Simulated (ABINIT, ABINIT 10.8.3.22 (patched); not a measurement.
## Ca2Pb (Fm-3m): one start, several treatments of the self-energy

Aim: compare treatments of exchange, screening and correlation for the gap of Ca2Pb (Fm-3m).

Main program and level: ABINIT 10.8.3.22 (patched build); LDA and many-body steps on it, plane waves.

Report form: the programs' logs are mostly left out.

### Step 1. The structure

The structure is cubic, space group Fm-3m (No. 225). The conventional cell has a = 7.603 Å, b = 7.603 Å, c = 7.603 Å, α = 90.00°, β = 90.00°, γ = 90.00°. Ca has 4 Pb at 3.29 Å nearest. Pb has 8 Ca at 3.29 Å nearest. Farther neighbours are not listed.

The cell and positions are those that the Materials Project relaxed with its own functionals (PBE, PBE+U or r2SCAN), kept fixed. Spin-orbit coupling is left out unless a step names it.

### Step 2. Empty states on the mesh, 2×2×2 mesh, 107 bands

This step: ABINIT 10.8.3.22 (patched build); DFT, LDA, plane waves, norm-conserving pseudopotentials.

The sums over transitions need many empty states on a uniform mesh; this step solves for them.

run.abi reads:

```
acell 3*1.0 Angstrom
rprim 
  0.000000000000 3.801573480000 3.801573480000
  3.801573480000 0.000000000000 3.801573480000
  3.801573480000 3.801573480000 0.000000000000
ntypat 2
znucl 20 82
natom 3
typat 1 1 2
xred 
  0.750000000000 0.750000000000 0.750000000000
  0.250000000000 0.250000000000 0.250000000000
  0.000000000000 0.000000000000 0.000000000000
pp_dirpath "pseudos"
pseudos "Ca.upf, Pb.upf"
ecut 30
ngkpt 2 2 2
nshiftk 1
shiftk 0 0 0
kptopt 1
chksymbreak 0
iscf -2
irdden 1
istwfk *1
nband 107
nbdbuf 8
tolwfr 1e-09
nstep 60
prtvol 0
indata_prefix "in"
outdata_prefix "out"
tmpdata_prefix "tmp"
```

Launch:

```bash
> abinit run.abi > log
```

Elapsed: 82 s, on 1 MPI rank of Intel Xeon Platinum 8375C at 2.90GHz (Ice Lake), shared host; peak memory 0.1 GiB.

Numbers from this step:

```
gap                                                           : 0.6721 eV
k of the valence top                                          : 0.5, 0, 0
k of the conduction bottom                                    : 0.5, 0.5, 0
least direct gap                                              : 0.7222 eV
k points computed                                             : 3
lowest point of the top converged band, above the valence top : 40.03 eV
```

On this mesh the gap is 0.672 eV.

The density comes from a self-consistent run that is not shown.

### Step 3. Screening, 2×2×2 mesh, 99 bands, screening to 122.5 eV

The RPA dielectric matrix is built and inverted for each q.

This step: RPA screening on LDA, plane waves, norm-conserving pseudopotentials.

run.abi, as its differences from that of step 2:

```diff
@@ -21,10 +21,11 @@
 chksymbreak 0
-iscf -2
-irdden 1
 istwfk *1
-nband 107
-nbdbuf 8
-tolwfr 1e-09
-nstep 60
-prtvol 0
+occopt 1
+irdwfk 1
+optdriver 3
+nband 99
+ecuteps 4.5
+inclvkb 2
+awtr 1
+symchi 1
 indata_prefix "in"
```

Launch:

```bash
> abinit run.abi > log
```

The job ended after 29 s (1 MPI rank; peak memory 0.34 GiB).

This step gave:

| Property | Result |
| --- | --- |
| ε∞ with local fields, on this mesh, along the program's q direction | 56.93 |
| the same without local fields | 74.35 |
| plasma frequency | 20.66 eV |
| plane waves in the screening matrix | 331 |

Local fields lower ε∞ by 23 %. On a Γ-centred mesh this coarse the value itself is usually too large, while a short band sum pulls it down.

### Step 4. G0W0, Godby-Needs plasmon pole

The self-energy is evaluated for the states that the input lists, and the levels follow from it, in one-shot runs by the linearised quasiparticle equation.

This step: G0W0 on LDA, plane waves, norm-conserving pseudopotentials.

run.abi, as its differences from that of step 3:

```diff
@@ -24,8 +24,19 @@
 irdwfk 1
-optdriver 3
+optdriver 4
 nband 99
+gwcalctyp 0
+ecutsigx 30
+symsigma 1
+nkptgw 3
+kptgw 
+  0.5000000000 0.0000000000 0.0000000000
+  0.5000000000 0.5000000000 0.0000000000
+  0.0000000000 0.0000000000 0.0000000000
+bdgw 
+  16 20
+  16 19
+  15 20
 ecuteps 4.5
-inclvkb 2
-awtr 1
-symchi 1
+irdscr 1
+ppmodel 1
 indata_prefix "in"
```

Launch:

```bash
> abinit run.abi > log
```

The job ended after 30 s (1 MPI rank; peak memory 0.37 GiB).

This step gave:

- G0W0 gap on the points computed: 1.219 eV
- starting gap on the mesh: 0.6721 eV
- k of the valence top: 0.5, 0, 0
- k of the conduction bottom: 0.5, 0.5, 0
- Z at the valence top: 0.779
- Z at the conduction bottom: 0.786
- least direct G0W0 gap on the computed points: 1.473 eV

The gap on the mesh goes from 0.67 eV to 1.22 eV, a correction of +0.55 eV.

### Step 5. G0W0, Hybertsen-Louie plasmon pole

run.abi, as its differences from that of step 4:

```diff
@@ -40,3 +40,3 @@
 irdscr 1
-ppmodel 1
+ppmodel 2
 indata_prefix "in"
```

Launch:

```bash
> abinit run.abi > log
```

The job ended after 30 s (1 MPI rank; peak memory 0.37 GiB).

Numbers from this step:

| Item | Value |
| --- | --- |
| G0W0 gap on the points computed | 1.121 eV |
| starting gap on the mesh | 0.6721 eV |
| k of the valence top | 0.5, 0, 0 |
| k of the conduction bottom | 0.5, 0.5, 0 |
| Z at the valence top | 0.828 |
| Z at the conduction bottom | 0.835 |
| least direct G0W0 gap on the computed points | 1.305 eV |

Against G0W0 in ABINIT (2×2×2 mesh, 99 bands, screening to 122.5 eV, Godby-Needs plasmon pole), the gap moves by −0.098 eV.

### Step 6. G0W0, von der Linden-Horsch plasmon pole

run.abi, as its differences from that of step 5:

```diff
@@ -40,3 +40,3 @@
 irdscr 1
-ppmodel 2
+ppmodel 3
 indata_prefix "in"
```

Launch:

```bash
> abinit run.abi > log
```

Wall time 17 s (1 MPI rank); peak memory 0.36 GiB.

This step gave:

| Property | Result |
| --- | --- |
| G0W0 gap on the points computed | 1.210 eV |
| starting gap on the mesh | 0.6721 eV |
| k of the valence top | 0.5, 0, 0 |
| k of the conduction bottom | 0.5, 0.5, 0 |
| least direct G0W0 gap on the computed points | 1.471 eV |

Against G0W0 in ABINIT (2×2×2 mesh, 99 bands, screening to 122.5 eV, Godby-Needs plasmon pole), the gap moves by −0.009 eV.

### Step 7. G0W0, Engel-Farid plasmon pole

run.abi, as its differences from that of step 6:

```diff
@@ -40,3 +40,3 @@
 irdscr 1
-ppmodel 3
+ppmodel 4
 indata_prefix "in"
```

Launch:

```bash
> abinit run.abi > log
```

Run time: 17 s. Hardware: 1 MPI rank; peak memory 0.36 GiB.

This step gave:

```
G0W0 gap on the points computed              : 1.192 eV
starting gap on the mesh                     : 0.6721 eV
k of the valence top                         : 0.5, 0, 0
k of the conduction bottom                   : 0.5, 0.5, 0
least direct G0W0 gap on the computed points : 1.383 eV
```

Against G0W0 in ABINIT (2×2×2 mesh, 99 bands, screening to 122.5 eV, Godby-Needs plasmon pole), the gap moves by −0.027 eV.

### Step 8. One-shot SEX

This step: one-shot SEX on LDA, plane waves, norm-conserving pseudopotentials.

run.abi, as its differences from that of step 7:

```diff
@@ -26,3 +26,3 @@
 nband 99
-gwcalctyp 0
+gwcalctyp 6
 ecutsigx 30
@@ -40,3 +40,2 @@
 irdscr 1
-ppmodel 4
 indata_prefix "in"
```

Launch:

```bash
> abinit run.abi > log
```

The job ended after 6.2 s (1 MPI rank; peak memory 0.29 GiB).

This step gave:

```yaml
quasiparticle_gap_on_the_points_computed: 0.1680 eV
starting_gap_on_the_mesh: 0.6721 eV
k_of_the_valence_top: 0.5, 0, 0
k_of_the_conduction_bottom: 0.5, 0.5, 0
least_direct_quasiparticle_gap_on_the_computed_points: 0.5910 eV
```

Against G0W0 in ABINIT (2×2×2 mesh, 99 bands, screening to 122.5 eV, Godby-Needs plasmon pole), the gap moves by −1.051 eV.

### Step 9. One-shot COHSEX

This step: one-shot COHSEX on LDA, plane waves, norm-conserving pseudopotentials.

run.abi, as its differences from that of step 8:

```diff
@@ -26,3 +26,3 @@
 nband 99
-gwcalctyp 6
+gwcalctyp 7
 ecutsigx 30
```

Launch:

```bash
> abinit run.abi > log
```

It took 6.3 s on 1 MPI rank; peak memory 0.29 GiB.

Numbers from this step:

```
quasiparticle gap on the points computed              : 1.638 eV
starting gap on the mesh                              : 0.6721 eV
k of the valence top                                  : 0.5, 0, 0
k of the conduction bottom                            : 0.5, 0.5, 0
least direct quasiparticle gap on the computed points : 1.782 eV
```

Against G0W0 in ABINIT (2×2×2 mesh, 99 bands, screening to 122.5 eV, Godby-Needs plasmon pole), the gap moves by +0.419 eV.

### Step 10. The runs together

Times are wall times on 1 MPI rank of Intel Xeon Platinum 8375C at 2.90GHz (Ice Lake), shared host, good to a factor of about two. A run's time includes the screening step that it read.

```tsv
run	mesh	bands	screening cutoff (eV)	DFT gap (eV)	gap on the mesh (eV)	direct (eV)	ε∞ used	time
G0W0, Godby-Needs plasmon pole	2×2×2	99	122.5	0.672	1.219	1.473	56.93	59 s
G0W0, Hybertsen-Louie plasmon pole	2×2×2	99	122.5	0.672	1.121	1.305	56.93	59 s
G0W0, von der Linden-Horsch plasmon pole	2×2×2	99	122.5	0.672	1.210	1.471	56.93	46 s
G0W0, Engel-Farid plasmon pole	2×2×2	99	122.5	0.672	1.192	1.383	56.93	46 s
one-shot SEX	2×2×2	99	122.5	0.672	0.168	0.591	56.93	35 s
one-shot COHSEX	2×2×2	99	122.5	0.672	1.638	1.782	56.93	35 s
```

### Step 11. Summary of results

- G0W0, Godby-Needs plasmon pole: 1.219 eV
- G0W0, Hybertsen-Louie plasmon pole: 1.121 eV
- G0W0, von der Linden-Horsch plasmon pole: 1.210 eV
- G0W0, Engel-Farid plasmon pole: 1.192 eV
- one-shot SEX: 0.168 eV
- one-shot COHSEX: 1.638 eV
- known limits: not at the basis limit; model gap, bands may invert with spin-orbit coupling; exchange with frozen shells missing; mesh may overstate the screening; no spin-orbit coupling; coarse k mesh

In words: G0W0, Hybertsen-Louie plasmon pole: −0.098 eV against G0W0, Godby-Needs plasmon pole. G0W0, von der Linden-Horsch plasmon pole: −0.009 eV against G0W0, Godby-Needs plasmon pole. G0W0, Engel-Farid plasmon pole: −0.027 eV against G0W0, Godby-Needs plasmon pole. One-shot SEX: −1.051 eV against G0W0, Godby-Needs plasmon pole. One-shot COHSEX: +0.419 eV against G0W0, Godby-Needs plasmon pole. Static COHSEX lies above G0W0: it lacks the factor Z and overstates the Coulomb hole of the filled states. Bands and cutoff are finite, so the gap is not at the basis limit. The miss can reach some tenths of an eV and take either sign; the mesh is an error of its own. The 2×2×2 mesh is coarse for this cell, which bears on the long-range parts of exchange and screening. Where an edge is built on 6p states of lead, bismuth or thallium, scalar-relativistic gaps usually stand too wide, by a few tenths to over one eV. With atoms this heavy and so narrow a gap, spin-orbit coupling can invert the bands. These scalar-relativistic gaps are then model values, not to be set against experiment, and a spin-orbit change taken from DFT can't simply be added. The norm-conserving file of at least one element keeps a d shell over frozen s and p shells of the same row. Exchange with those shells is missing from the self-energy, an error of 0.3 to 0.9 eV in cases checked, whose sign depends on which edge lies on those atoms. The RPA ε∞ on this mesh reaches over 25; with a narrow direct gap a coarse mesh can overstate it, and the correction is then too small.

[Paths, hosts, dates, memory and timing lines, banners, echoed tables and standing remarks are left out of the program output.]

[Logs are printed without paths, hosts, clocks, repeated set-up lines and the standing remarks that a program may print on its own settings, such as how far it seeks lower states.]

[Runs of the session that timed out or met a known fault of the program may be left out.]

[Hosts, paths, dates, database ids (printed as entryN), source tags and the programs' standing remarks are cut or masked in the printed files.]

[G0W0 gaps are taken among the corrected bands and points alone; a level outside them can change the order at an edge.]

[Where the unnamed code stands beside ABINIT at settings called matched, ABINIT's density can come from a denser mesh and the files from another edition; pairs whose starting gaps differed by over 0.03 eV were left out, so agreement reads better than it is.]
